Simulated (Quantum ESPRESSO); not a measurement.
# Moments of EuMg2Bi2 from a parallel start, part 2 of 2

Aim: the moments that EuMg2Bi2 holds when they start parallel.

Quantum ESPRESSO 7.5; PBE with U = 4.8 eV on Eu f (atomic projectors); plane waves with SSSP 1.3 efficiency PBE potentials, no spin-orbit coupling.

So far, absolute magnetization (μB): step 2 (start 1: ferro +) 7.23.

## (3) Start 2: no spin polarisation

Contents of pw.in:

```
&CONTROL
  calculation = 'scf'
  prefix = 'pwscf'
  outdir = './tmp'
  pseudo_dir = './pseudo'
  disk_io = 'nowf'
/
&SYSTEM
  ibrav = 0
  celldm(1) = 8
  nat = 5
  ntyp = 3
  ecutwfc = 50
  ecutrho = 400
  nbnd = 35
  occupations = 'smearing'
  smearing = 'fd'
  degauss = 0.00734986
/
&ELECTRONS
  conv_thr = 1d-08
  electron_maxstep = 150
  mixing_beta = 0.3
/
ATOMIC_SPECIES
Eu    151.9640 Eu.paw.z_17.atompaw.wentzcovitch.v1.2.upf
Mg     24.3050 Mg.pbe-n-kjpaw_psl.0.3.0.UPF
Bi    208.9804 Bi_pbe_v1.uspp.F.UPF
CELL_PARAMETERS alat
   1.1271271470330    0.0000000000000    0.0000000000000
  -0.5635635735165    0.9761207426262    0.0000000000000
   0.0000000000000    0.0000000000000    1.8511048469537
ATOMIC_POSITIONS crystal
Eu      0.0000000000    0.0000000000    0.0000000000
Mg      0.6666666667    0.3333333333    0.6276000000
Mg      0.3333333333    0.6666666667    0.3724000000
Bi      0.6666666667    0.3333333333    0.2499200000
Bi      0.3333333333    0.6666666667    0.7500800000
K_POINTS automatic
8 8 4 0 0 0
HUBBARD {atomic}
U Eu-4f 4.8000
```

Run with:

```
OMP_NUM_THREADS=1 mpirun -n 4 pw.x -nk 4 -in pw.in > pw.out
```

Log:

```text
[banner, memory and clock lines left out]
Program PWSCF v.7.5 starts

     file Eu.paw.z_17.atompaw.wentzcovitch.v1.2.upf: wavefunction(s)  6S 0P 5D 0D 4F 0F renormalized
     file Mg.pbe-n-kjpaw_psl.0.3.0.UPF: wavefunction(s)  3S renormalized
     Message from routine setup:
     using ibrav=0 with symmetry is DISCOURAGED, use correct ibrav instead

     bravais-lattice index     =            0
     lattice parameter (alat)  =       8.0000  a.u.
     unit-cell volume          =    1042.7434 (a.u.)^3
     number of atoms/cell      =            5
     number of atomic types    =            3
     number of electrons       =        51.00
     number of Kohn-Sham states=           35
     kinetic-energy cutoff     =      50.0000  Ry
     charge density cutoff     =     400.0000  Ry
     scf convergence threshold =      1.0E-08
     mixing beta               =       0.3000
     number of iterations used =            8  plain     mixing
     Exchange-correlation= SLA  PW   PBE  PBE
                           (   1   4   3   4   0   0   0)
     Hubbard projectors: atomic
     Hubbard parameters of DFT+U (Dudarev formulation) in eV:
     U(Eu-4f) =  4.8000

     Internal variables: lda_plus_u =T, lda_plus_u_kind = 0

     Internal variables: orbital_resolved =F, hub_pot_fix =F, apply_U = F

     celldm(1)=   8.000000  celldm(2)=   0.000000  celldm(3)=   0.000000
     celldm(4)=   0.000000  celldm(5)=   0.000000  celldm(6)=   0.000000

     crystal axes: (cart. coord. in units of alat)
               a(1) = (   1.127127   0.000000   0.000000 )
               a(2) = (  -0.563564   0.976121   0.000000 )
               a(3) = (   0.000000   0.000000   1.851105 )

     reciprocal axes: (cart. coord. in units 2 pi/alat)
               b(1) = (  0.887211  0.512232 -0.000000 )
               b(2) = (  0.000000  1.024463  0.000000 )
               b(3) = (  0.000000 -0.000000  0.540218 )

     PseudoPot. # 1 for Eu read from file:
     Eu.paw.z_17.atompaw.wentzcovitch.v1.2.upf
     Pseudo is Projector augmented-wave + core cor, Zval = 17.0

     PseudoPot. # 2 for Mg read from file:
     Mg.pbe-n-kjpaw_psl.0.3.0.UPF
     Pseudo is Projector augmented-wave + core cor, Zval =  2.0

     PseudoPot. # 3 for Bi read from file:
     Bi_pbe_v1.uspp.F.UPF
     Pseudo is Ultrasoft + core correction, Zval = 15.0

     atomic species   valence    mass     pseudopotential
     Eu               17.00   151.96400     Eu( 1.00)
     Mg                2.00    24.30500     Mg( 1.00)
     Bi               15.00   208.98040     Bi( 1.00)

     12 Sym. Ops., with inversion, found

   Cartesian axes

     site n.     atom                  positions (alat units)
         1        Eu     tau(   1) = (   0.0000000   0.0000000   0.0000000  )
         2        Mg     tau(   2) = (   0.5635636   0.3253736   1.1617534  )
         3        Mg     tau(   3) = (  -0.0000000   0.6507472   0.6893514  )
         4        Bi     tau(   4) = (   0.5635636   0.3253736   0.4626281  )
         5        Bi     tau(   5) = (  -0.0000000   0.6507472   1.3884767  )

     number of k points=    35  Fermi-Dirac smearing, width (Ry)=  0.0073
                       cart. coord. in units 2pi/alat
        k(    1) = (   0.0000000   0.0000000   0.0000000), wk =   0.0078125
        k(    2) = (   0.0000000   0.0000000   0.1350545), wk =   0.0156250
        k(    3) = (   0.0000000   0.0000000  -0.2701090), wk =   0.0078125
        k(    4) = (   0.0000000   0.1280579   0.0000000), wk =   0.0468750
        k(    5) = (   0.0000000   0.1280579   0.1350545), wk =   0.0468750
        [... 30 further k-points ...]

     Dense  grid:   140951 G-vectors     FFT dimensions: (  60,  60,  96)

     Smooth grid:    49789 G-vectors     FFT dimensions: (  45,  45,  72)

     Initial potential from superposition of free atoms

     starting charge      48.9933, renormalised to      51.0000

     negative rho (up, down):  8.473E-02 0.000E+00

     STARTING HUBBARD OCCUPATIONS:

     =================== HUBBARD OCCUPATIONS ===================
     ------------------------ ATOM    1 ------------------------
     Tr[ns(  1)] =   6.00000
     [... lines left out ...]
     Number of occupied Hubbard levels =    6.0000

     Atomic wfc used for Hubbard projectors are NOT orthogonalized

     Starting wfcs are   58 randomized atomic wfcs
     Checking if some PAW data can be deallocated...

     Self-consistent Calculation

     iteration #  1     ecut=    50.00 Ry     beta= 0.30
     Davidson diagonalization with overlap
     ethr =  1.00E-02,  avg # of iterations =  3.2

     =================== HUBBARD OCCUPATIONS ===================
     ------------------------ ATOM    1 ------------------------
     Tr[ns(  1)] =   0.12296
     [... lines left out ...]
     Number of occupied Hubbard levels =    0.1230

     negative rho (up, down):  8.484E-02 0.000E+00

     total energy              =   -1062.36541516 Ry
     estimated scf accuracy    <      31.22869009 Ry

     iteration #  2     ecut=    50.00 Ry     beta= 0.30
     Davidson diagonalization with overlap
     ethr =  1.00E-02,  avg # of iterations =  5.0

     negative rho (up, down):  8.375E-02 0.000E+00

     total energy              =   -1076.97915960 Ry
     estimated scf accuracy    <     157.33627581 Ry

     [... further iterations left out ...]

     iteration # 67     ecut=    50.00 Ry     beta= 0.30
     Davidson diagonalization with overlap
     ethr =  9.10E-11,  avg # of iterations =  1.5

     negative rho (up, down):  8.836E-02 0.000E+00

     total energy              =   -1079.88211865 Ry
     estimated scf accuracy    <       0.00000002 Ry

     iteration # 68     ecut=    50.00 Ry     beta= 0.30
     Davidson diagonalization with overlap
     ethr =  3.23E-11,  avg # of iterations =  3.4

     negative rho (up, down):  8.836E-02 0.000E+00

     End of self-consistent calculation

     =================== HUBBARD OCCUPATIONS ===================
     ------------------------ ATOM    1 ------------------------
     Tr[ns(  1)] =   6.44729
     [... lines left out ...]
     Number of occupied Hubbard levels =    6.4473
     [... lines left out ...]
     the Fermi energy is     8.8290 ev

!    total energy              =   -1079.88211868 Ry
     estimated scf accuracy    <          7.1E-09 Ry
     smearing contrib. (-TS)   =      -0.01489942 Ry
     internal energy E=F+TS    =   -1079.86721927 Ry

     The total energy is F=E-TS. E is the sum of the following terms:
     one-electron contribution =    -273.42234039 Ry
     hartree contribution      =     165.25131231 Ry
     xc contribution           =    -152.72006120 Ry
     ewald contribution        =    -298.86014489 Ry
     Hubbard energy            =       0.07541294 Ry
     one-center paw contrib.   =    -520.19139804 Ry

     convergence has been achieved in  68 iterations
```

The job ended after 4.5 min (4 MPI ranks of Intel Xeon Platinum 8488C (Sapphire Rapids), shared host; peak memory 1.9 GiB).

Numbers from this step:

| Quantity | Value |
| --- | --- |
| smearing term TS | 0.2027 eV |
| final state | non-magnetic (no spin polarisation) |

## (4) A faulty input

One input was spoiled on purpose, to see how the program answers.

Edit pw.in of step 3 so:

```diff
@@ -9,3 +9,2 @@
   ibrav = 0
-  celldm(1) = 8
   nat = 5
@@ -14,3 +13,3 @@
   ecutrho = 400
-  nbnd = 35
+  nbnd = 39
   occupations = 'smearing'
@@ -18,6 +17,9 @@
   degauss = 0.00734986
-/
+  nspin = 2
+  starting_magnetization(1) = 0.4118
+  starting_magnetization(2) = 0
+  starting_magnetization(3) = 0
 &ELECTRONS
   conv_thr = 1d-08
-  electron_maxstep = 150
+  electron_maxstep = 60
   mixing_beta = 0.3
@@ -28,6 +30,6 @@
 Bi    208.9804 Bi_pbe_v1.uspp.F.UPF
-CELL_PARAMETERS alat
-   1.1271271470330    0.0000000000000    0.0000000000000
-  -0.5635635735165    0.9761207426262    0.0000000000000
-   0.0000000000000    0.0000000000000    1.8511048469537
+CELL_PARAMETERS angstrom
+   4.7716000000    0.0000000000    0.0000000000
+  -2.3858000000    4.1323268167    0.0000000000
+   0.0000000000    0.0000000000    7.8365000000
 ATOMIC_POSITIONS crystal
```

Log:

```text
     [... lines left out ...]
Program PWSCF v.7.5 starts
     Error in routine  read_namelists (1):
      bad line in namelist &system: "&ELECTRONS" (error could be in the previous line)
 %%%%%%%%%%%%%%%%%%%%%%%%%%%%%%%%%%%%%%%%%%%%%%%%%%%%%%%%%%%%%%%%%%%%%%%%%%%%%%
     stopping ...
```

Wall time 0.68 s (4 MPI ranks); peak memory 0.08 GiB.

The input was rejected at the start.

The program's message: “read_namelists (1): bad line in namelist &system: "&ELECTRONS" (error could be in the previous line)”

The fault put into the input: a namelist without its slash.

## (5) Ranking

An order is kept where moments of 0.15 μB or more survive with the typed signs; meshes match where a doubled cell samples the same k points as the first cell.

Orders:

```csv
start,final state,typed order kept,energy over the lowest (meV a seeded atom),largest site moment (μB),net moment (μB a cell of the first run),mesh matched,CPU time (s)
ferro +,ferromagnetic,yes,0,6.947,7,yes,514
no spin polarisation,non-magnetic,-,8584,0,0,yes,1089
```

## (6) Occupations of the corrected shells in the lowest state

Occupations of the Hubbard shells:

```csv
block,type,shell,spin,electrons,occupation numbers
1,Eu,4f,up,6.943,0.990 0.990 0.991 0.993 0.993 0.993 0.993
1,Eu,4f,down,0.0089,0.000 0.001 0.001 0.001 0.002 0.002 0.002
```

## (7) What came out

```
state found                              : ferromagnetic (from ferro +)
largest site moment                      : 6.95 μB
state without moments (under the same U) : 8584 meV a seeded atom higher
```

What this shows: Under a U the spinless run pays the Hubbard penalty of a partly filled shell, so its energy overstates what forming the moments gains. No opposed start was run, so this says nothing of the order that the crystal takes. The 4f shell is half filled, so the spin-only picture is fair. Energies are free energies at an electronic temperature of 1160 K, which lowers moments and differences where the moments are itinerant.

[Logs and program files are shortened in this print: banners, set-up blocks, solver, clock and traceback lines can be left out without a mark of their own.]

[Logs are printed without paths, hosts, clocks, repeated set-up lines and the standing remarks that a program may print on its own settings, such as how far it seeks lower states.]

[Hosts, paths, dates, database ids (printed as entryN), source tags and the programs' standing remarks are cut or masked in the printed files.]

[Where a cell is said to come from a database of computed structures, the database is the Materials Project.]
